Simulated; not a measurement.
**H_i (bond centre, by Br) in Na3BrO (Pm-3m): charge-transition levels and formation energies**

Charge states of H_i (bond centre, by Br) in Na3BrO (Pm-3m), set against the band edges. Model: a cell of 60 host atoms with 1 H put in.

Calculated with an electronic-structure code; place-levels on PBEsol runs: charge-transition levels and formation energies with image-charge correction and potential alignment at the atomic sites.

## (1) Set-up

The cell holds 61 atoms: 36 Na, 12 Br, 12 O and 1 H. Its edges and angles: a = 10.156 Å, b = 12.847 Å, c = 9.084 Å, α = 90.0°, β = 90.0°, γ = 108.4°. It derives from Na3BrO (space group Pm-3m). Nearest the centre at fractional (0.750, 0.625, 0.375): H61 at 0.00 Å, Br57 at 1.60 Å, Na36 at 1.61 Å, Na32 at 2.78 Å, Na24 at 2.78 Å, Na52 at 2.78 Å, Na33 at 2.78 Å, O15 at 2.78 Å.

As a file:

```xyz
61
Lattice="9.0841 4.5420 0.0000 -9.0841 9.0841 0.0000 0.0000 0.0000 9.0841" Properties=species:S:1:pos:R:3 pbc="T T T"
Na    0.0000    2.2710    2.2710
Na    4.5420    2.2710    2.2710
Na    4.5420    6.8130    2.2710
Na   -2.2710    4.5420    2.2710
Na    2.2710    4.5420    2.2710
Na    6.8130    4.5420    2.2710
Na   -2.2710    2.2710    0.0000
Na    2.2710    2.2710    0.0000
Na    2.2710    6.8130    0.0000
Br    0.0000    0.0000    0.0000
Br    0.0000    4.5420    0.0000
Br    4.5420    4.5420    0.0000
O    -2.2710    2.2710    2.2710
O     2.2710    2.2710    2.2710
O     2.2710    6.8130    2.2710
Na    0.0000    2.2710    6.8130
Na    4.5420    2.2710    6.8130
Na    4.5420    6.8130    6.8130
Na   -2.2710    4.5420    6.8130
Na    2.2710    4.5420    6.8130
Na    6.8130    4.5420    6.8130
Na   -2.2710    2.2710    4.5420
Na    2.2710    2.2710    4.5420
Na    2.2710    6.8130    4.5420
Br    0.0000    0.0000    4.5420
Br    0.0000    4.5420    4.5420
Br    4.5420    4.5420    4.5420
O    -2.2710    2.2710    6.8130
O     2.2710    2.2710    6.8130
O     2.2710    6.8130    6.8130
Na   -4.5420    6.8130    2.2710
Na    0.0000    6.8130    2.2710
Na    0.0000   11.3551    2.2710
Na   -6.8130    9.0841    2.2710
Na   -2.2710    9.0841    2.2710
Na    2.2710    9.0841    2.2710
Na   -6.8130    6.8130    0.0000
Na   -2.2710    6.8130    0.0000
Na   -2.2710   11.3551    0.0000
Br   -4.5420    4.5420    0.0000
Br   -4.5420    9.0841    0.0000
Br    0.0000    9.0841    0.0000
O    -6.8130    6.8130    2.2710
O    -2.2710    6.8130    2.2710
O    -2.2710   11.3551    2.2710
Na   -4.5420    6.8130    6.8130
Na    0.0000    6.8130    6.8130
Na    0.0000   11.3551    6.8130
Na   -6.8130    9.0841    6.8130
Na   -2.2710    9.0841    6.8130
Na    2.2710    9.0841    6.8130
Na   -6.8130    6.8130    4.5420
Na   -2.2710    6.8130    4.5420
Na   -2.2710   11.3551    4.5420
Br   -4.5420    4.5420    4.5420
Br   -4.5420    9.0841    4.5420
Br    0.0000    9.0841    4.5420
O    -6.8130    6.8130    6.8130
O    -2.2710    6.8130    6.8130
O    -2.2710   11.3551    6.8130
H     1.1336    9.0841    3.4084
```

The host's dielectric constants go in as inputs: 3.26 for the electrons alone, 9.40 with the ions, from a response run on this crystal (DFPT, PBEsol) at that run's own cell.

The cell's shortest repeat is 9.1 Å.

## (2) Charge states

Levels follow from differences of total energies between charge states, each relaxed by itself.

Each atom starts 0.05 Å or so off its site in a random direction. Forces are taken at one point at (¼, ¼, ¼). The cell holds 1 electron more than the neutral one, with a uniform background that keeps it neutral on the whole.

The sampling was tested on the host first: at the k-points planned (1x1x1 shifted 0.25 0.25 0.25) its energy lies 0.000 eV an atom from the dense-mesh value, under the bound of 0.02 eV set for this test; that bounds the host's error, not the defect's.

One of the inputs; charge, spin and start change from state to state.

The input, qm1.relax/input.yaml:

```yaml
crystal:
  lattice:
    - [9.08406599, 4.54203299, 0.0]
    - [-4.54203299, 4.54203299, 0.0]
    - [0.0, 0.0, 4.54203299]
  atoms:
    - { symbol: Na, position: [0.16666667, 0.33333333, 0.5] }
    - { symbol: Na, position: [0.5, 0.0, 0.5] }
    - { symbol: Na, position: [0.83333333, 0.66666667, 0.5] }
    - { symbol: Na, position: [0.16666667, 0.83333333, 0.5] }
    - { symbol: Na, position: [0.5, 0.5, 0.5] }
    - { symbol: Na, position: [0.83333333, 0.16666667, 0.5] }
    - { symbol: Na, position: [0.0, 0.5, 0.0] }
    - { symbol: Na, position: [0.33333333, 0.16666667, 0.0] }
    - { symbol: Na, position: [0.66666667, 0.83333333, 0.0] }
    - { symbol: Br, position: [0.0, 0.0, 0.0] }
    - { symbol: Br, position: [0.33333333, 0.66666667, 0.0] }
    - { symbol: Br, position: [0.66666667, 0.33333333, 0.0] }
    - { symbol: O, position: [0.0, 0.5, 0.5] }
    - { symbol: O, position: [0.33333333, 0.16666667, 0.5] }
    - { symbol: O, position: [0.66666667, 0.83333333, 0.5] }
  supercell: [1, 2, 2]
  defects:
    - { interstitial: { symbol: H, position: [0.749859, 0.62507, 0.375211] } }
total_charge: -1
basis:
  ecutwfc: 420
  xc_grid: 2
hamiltonian:
  xc: pbesol
kpoints:
  mp_grid: { grid: [1, 1, 1], shift: [0.25, 0.25, 0.25] }
scf:
  occupations: { method: fixed }
  max_iter: 80
output:
  forces: true
  charged_corrections: { epsilon: 3.26, static_epsilon: 9.4 }
relax:
  f_tol: 0.02
  max_steps: 80
  random_displacement: { amplitude: 0.05, seed: 883 }
checkpoint:
  write: "../qm1.relax.run"
  compress: false
  write_wavefunctions: true
  write_every: 100000
```

The run is started by

```
$ dft run input.yaml --threads 4 --pin off --max-ram 7536MiB --backend cpu --events-out ev --progress --plain --runs-dir out
```

Defect states can disperse in a cell of this size, so the energy is taken again at a 2×2×2 shifted mesh, on the relaxed structure.

The run of this state that the levels use, under PBEsol:

The input, qm1.point/input.yaml:

```yaml
crystal:
  checkpoint: "../qm1.relax.run"
  host: checkpoint
total_charge: -1
basis:
  ecutwfc: 420
  xc_grid: 2
hamiltonian:
  xc: pbesol
kpoints:
  mp_grid: { grid: [2, 2, 2], shift: [0.5, 0.5, 0.5] }
scf:
  occupations: { method: fermi_dirac, width: 0.01 }
  max_iter: 80
output:
  forces: true
  eigenvalues: true
  charged_corrections:
    epsilon: 3.26
    static_epsilon: 9.4
    defect_position: [0.749859, 0.62507, 0.375211]
  eigenstates: { localisation: true }
  populations: true
  band_densities: [{ bands: [v1, v1] }, { bands: [c1, c1] }]
  write_density: true
  write_potential: true
  volumetric_format: npy
checkpoint:
  read: "../qm1.relax.run"
  write: "../qm1.point.run"
  compress: false
  write_wavefunctions: false
  write_every: 100000
```

Relaxations under PBEsol at one point at (¼, ¼, ¼); times on 4 threads of Arm Neoverse V2, shared host:

```
charge  moment (μB)  occupations    outcome  steps  largest displacement against the far atoms (Å)     time
    −1            0        fixed  converged     12                                            1.60  2.3 min
     0            1        fixed  converged     13                                            1.59  6.5 min
    +1            0        fixed  converged     16                                            1.84  3.4 min
```

Single points under PBEsol at a 2×2×2 shifted mesh; times on 4 threads of Arm Neoverse V2, shared host:

```
charge  moment (μB)  occupations    outcome     time
    −1            0  fermi-dirac  converged     83 s
     0            1  fermi-dirac  converged  3.4 min
    +1            0  fermi-dirac  converged     88 s
```

Distances (Å) from H61 to the nearest atoms after relaxation with PBEsol:

```
charge  moment (μB)       1.       2.       3.       4.       5.       6.
    −1            0  Na 2.13  Na 2.13  Na 2.13  Na 2.14  Br 2.82  Br 2.82
     0            1  Na 2.29  Na 2.30  Na 2.30  Na 2.30  Br 2.50  Br 2.54
    +1            0   O 0.98  Na 2.15  Na 2.16  Na 2.16  Br 2.51  Na 3.01
```

## (3) place-levels, PBEsol

A charged cell interacts with its images and the background, and its potential has another zero than the host's. place-levels removes the first by a point-charge model, screened by the static dielectric constant since the ions have relaxed around the charge, and the second by comparing potentials at atoms far from the defect.

The host is a run of the defect-free crystal in the same cutoffs, grids and k-points, so that basis and sampling errors cancel in part in the differences. Its band edges come from a run of the primitive cell that searches the zone for them. The host is run in a cell of 15 atoms on a matching mesh. Chemical potentials are energies per atom of H (H2 molecule), run with the same functional and cutoff.

The input, levels.point.yaml:

```yaml
host:
  run: host.point.run
  levels_from: { run: edges.point.run }
states: [qm1.point.run, q0_M1.point.run, qp1.point.run]
geometry_from:
  qm1.point.run: qm1.relax.run
  q0_M1.point.run: q0_M1.relax.run
  qp1.point.run: qp1.relax.run
chemical_potentials:
  H:
    energy: -15.609288
    dataset: "<sha256 of the dataset>"
epsilon: 3.26
static_epsilon: 9.4
vertical:
  - { from: qm1.point.run, to: qm1.point_neutral.run }
  - { from: qp1.point.run, to: qp1.point_neutral.run }
```

The run is started by

```
$ dft place-levels levels.point.yaml -- --threads 4 --pin off --max-ram 7536MiB
```

Numbers of over 12 decimals in the logs are rounded to 6 here.

The program printed:

```text
[... repeated set-up lines and file paths are left out, and long positions are rounded to six places ...]
(+1/0) 3.794 eV above the valence edge, in the conduction band; not on the lower envelope
(0/-1) 0.861 eV above the valence edge, 1.077 eV under the conduction edge; not on the lower envelope
(+1/-1) 2.327 eV above the valence edge, in the conduction band: charges between them are lowest nowhere
formation energy of charge +1: -1.568 eV with the Fermi level at the valence edge
formation energy of charge 0: +2.226 eV with the Fermi level at the valence edge
formation energy of charge -1: +3.087 eV with the Fermi level at the valence edge
vertical -1 to 0: no energy, since no alignment is typed
  the change from vertical[0].from (qm1.point.run) to vertical[0].to (qm1.point_neutral.run): by its potential at epsilon 3.26 it stands at 0.832 0.584 0.498, with an rms radius of about 3.3 Å (1.8 2.1 1.8 Å across the planes of the cell's vectors); [...]
vertical +1 to 0: no energy, since no alignment is typed
  the change from vertical[1].from (qp1.point.run) to vertical[1].to (qp1.point_neutral.run): by its potential at epsilon 3.26 it stands at 0.910 0.721 0.523, with an rms radius of about 6.9 Å (4.0 3.9 3.9 Å across the planes of the cell's vectors); [...]
  edges by pbesol of host.levels_from (edges.point.run), its mesh sampled to repeats of 27.25 Å (the valence edge +0.043 eV and the conduction edge -0.624 eV from those of the host's own run), gap 1.938 eV; the host is sampled to repeats of 27.25 Å
  the defect's cells are sampled to repeats of 27.25 Å, like sampling
  charge +1: -92772.2895 eV with its correction of +0.213 eV, at epsilon 9.4, aligned at sites: +0.0084 eV, mean over 36 atomic sites at or beyond 4.54 Å from the defect at [0.7499, 0.6251, 0.3752], with -0.011820 for the charge's moments and without [...]
  charge 0: +0.000 eV for its dipole among its images, +0.003 omitted
  charge -1: -92760.5796 eV with its correction of +0.189 eV, at epsilon 9.4, aligned at sites: +0.0158 eV, mean over 36 atomic sites at or beyond 4.54 Å from the defect at [0.7499, 0.6251, 0.3752], with +0.000000 for the charge's moments and without [...]
  of states[2] (qp1.point.run): how wide its charge is, is not read beside other atoms or cores, and a band state would take no correction. [...]
  of states[1] (q0_M1.point.run): its displacements don't fall off away from the defect: farther atoms stand 0.013 Å off the host's places. [...]
  of states[0] (qm1.point.run): it parts from the run at its places by a charge that spreads by about 1.8 Å along one vector (1.6 Å or more is wide), by its potential at epsilon 3.26, taken for that of held ions (one typed too small widens it), where the cell [...]
  of vertical[0].from (qm1.point.run): its displacements don't fall off away from the defect: farther atoms stand 0.034 Å off the host's places. [...]
  vertical[0].to (qm1.point_neutral.run): levels filled in part (TS 0.002 eV): its energy is of no whole electron's
  of vertical[0].to (qm1.point_neutral.run): its displacements don't fall off away from the defect: farther atoms stand 0.034 Å off the host's places. [...]
  of vertical[1].from (qp1.point.run): its displacements don't fall off away from the defect: farther atoms stand 0.059 Å off the host's places. [...]
  of vertical[1].to (qp1.point_neutral.run): its displacements don't fall off away from the defect: farther atoms stand 0.059 Å off the host's places. [...]
```

Elapsed: 0.28 s, on 4 threads of Arm Neoverse V2, shared host.

Levels between the charges placed, in eV above the valence top:

```
        gap (eV)  (+1/0)  (0/−1)
PBEsol      1.94    3.79    0.86
```

Corrections by state:

```
charge  moment (μB)  image terms and alignment (eV)  band filling (eV)  ε used  over the lowest of its charge, as the program ranks them, band filling apart (eV)
    +1          0.0                           0.213                  -    9.40                                                                              0.000
     0          1.0                           0.000                  -       -                                                                              0.000
    −1          0.0                           0.189                  -    9.40                                                                              0.000
```

The charged structures listed were also run neutral, and place-levels reads from each pair, by the potential or the spins, how wide the charge is by which they differ; that can be the carrier of either run.

```
charge  rms radius (Å)  spread where it is widest against the cell (Å)  wide from (Å)  reading
    +1             6.9                                            3.92           1.57     wide
    −1             3.3                                            1.84           1.57     wide
```

The neutral runs of these pairs need not share the spin of the lowest neutral state, and very wide values only mean spread over the cell.

From the program's caveats on the states, each cut to its opening words:

- charge +1: how wide its charge is, is not read beside other atoms or cores, and a band state would take no correction
- charge +1: its displacements don't fall off away from the defect: farther atoms stand 0.059 Å off the host's places
- charge 0 (1 μB): its displacements don't fall off away from the defect: farther atoms stand 0.013 Å off the host's places
- charge −1: it parts from the run at its places by a charge that spreads by about 1.8 Å along one vector (1.6 Å or more is wide), by its potential at epsilon 3.26, taken [...]
- charge −1: its displacements don't fall off away from the defect: farther atoms stand 0.034 Å off the host's places

Formation energies (eV), elemental references (Δμ(H) = 0.00 eV):

```
charge  Fermi level at the valence top  at the conduction bottom
    +1                           -1.57                      0.37
     0                            2.23                      2.23
    −1                            3.09                      1.15
```

## (4) The same at the relaxations' own k-points

The relaxations' own energies give the levels at their sampling, for comparison.

The input, levels.relax_mesh.yaml:

```yaml
host:
  run: host.relax.run
  levels_from: { run: edges.relax.run }
states: [qm1.relax.run, q0_M1.relax.run, qp1.relax.run]
chemical_potentials:
  H:
    energy: -15.609288
    dataset: "<sha256 of the dataset>"
```

The run is started by

```
$ dft place-levels levels.relax_mesh.yaml -- --threads 4 --pin off --max-ram 7536MiB
```

The program printed:

```text
(+1/0) 3.794 eV above the valence edge, in the conduction band; not on the lower envelope
[...]
formation energy of charge +1: -1.568 eV with the Fermi level at the valence edge
formation energy of charge 0: +2.226 eV with the Fermi level at the valence edge
formation energy of charge -1: +3.093 eV with the Fermi level at the valence edge
  edges by pbesol of host.levels_from (edges.relax.run), its mesh sampled to repeats of 27.25 Å (the valence edge +0.060 eV and the conduction edge -0.841 eV from those of the host's own run), gap 1.938 eV; the host is sampled to repeats of 13.63 Å
[... the lines on each state left out ...]
```

It took 0.12 s on 4 threads.

Levels between neighbouring charges, in eV above the valence top:

```
                        gap (eV)  (+1/0)  (0/−1)
one point at (¼, ¼, ¼)      1.94    3.79    0.87
  a 2×2×2 shifted mesh      1.94    3.79    0.86
```

Going from one point at (¼, ¼, ¼) to a 2×2×2 shifted mesh moves the levels that carry no band-filling term by up to 0.01 eV and formation energies against the elements by up to 0.01 eV.

## (5) Summary of results

```
gap of the host                                                             : 1.94 eV (PBEsol)
level (plus 1/0)                                                            : 3.79 eV above the valence top, past the conduction bottom, not a change between lowest states
level (0/minus 1)                                                           : 0.86 eV above the valence top, not a change between lowest states
lowest of the charges placed, just above the valence top (0.02 eV)          : +1
lowest of the charges placed, just below the conduction bottom (0.02 eV)    : +1
lowest formation energy at mid-gap of the charges run, elemental references : -0.60 eV
standing of these levels                                                    : doubtful, see below
```

In words: Of the charges placed (−1, 0 and +1), +1 is the lowest from 0.02 eV above the valence top to 0.02 eV below the conduction bottom, a gap of 1.94 eV. A neutral run at a charged structure lies 1.39 eV below the neutral state placed. Unless it holds a band carrier, charge 0 isn't at its lowest here, and with that energy the steps would read (+1/0) 2.41 eV and (0/−1) 2.25 eV, which can change which charges are lowest. Charges above +1 were not placed, so these runs say nothing of levels that involve them. States placed: +1 at 0 μB; 0 at 1 μB; −1 at 0 μB. Other spin states or structures, where not listed, weren't placed. At charge −1, 0 and +1 the atom put in ends up to 1.8 Å from its starting place, so the name tells the start alone and the levels can join different sites. H is taken at its element; compounds, which aren't counted here, bound the chemical potentials and would shift these formation energies. Going from one point at (¼, ¼, ¼) to a 2×2×2 shifted mesh moves the levels that carry no band-filling term by up to 0.01 eV and formation energies against the elements by up to 0.01 eV. What this leaves open: PBEsol makes the gap too small and tends to spread out bound carriers; where a gas molecule sets a chemical potential or the host's formation energy, its binding is uncorrected.

[Logs are printed without paths, hosts, clocks, repeated set-up lines and the standing remarks that a program may print on its own settings, such as how far it seeks lower states.]

[Hosts, paths, dates, database ids (printed as entryN), source tags and the programs' standing remarks are cut or masked in the printed files.]

[Where a table of states has a column of steps, it counts the stored structures, which are thinned; the runs took as many ionic steps or more.]

[A defect's name tells the site on which it was built; relaxed atoms can leave that site.]

[For some hosts the program warned that the k-mesh of the response run may be too coarse for force constants and the static dielectric constant; such warnings are not shown here.]
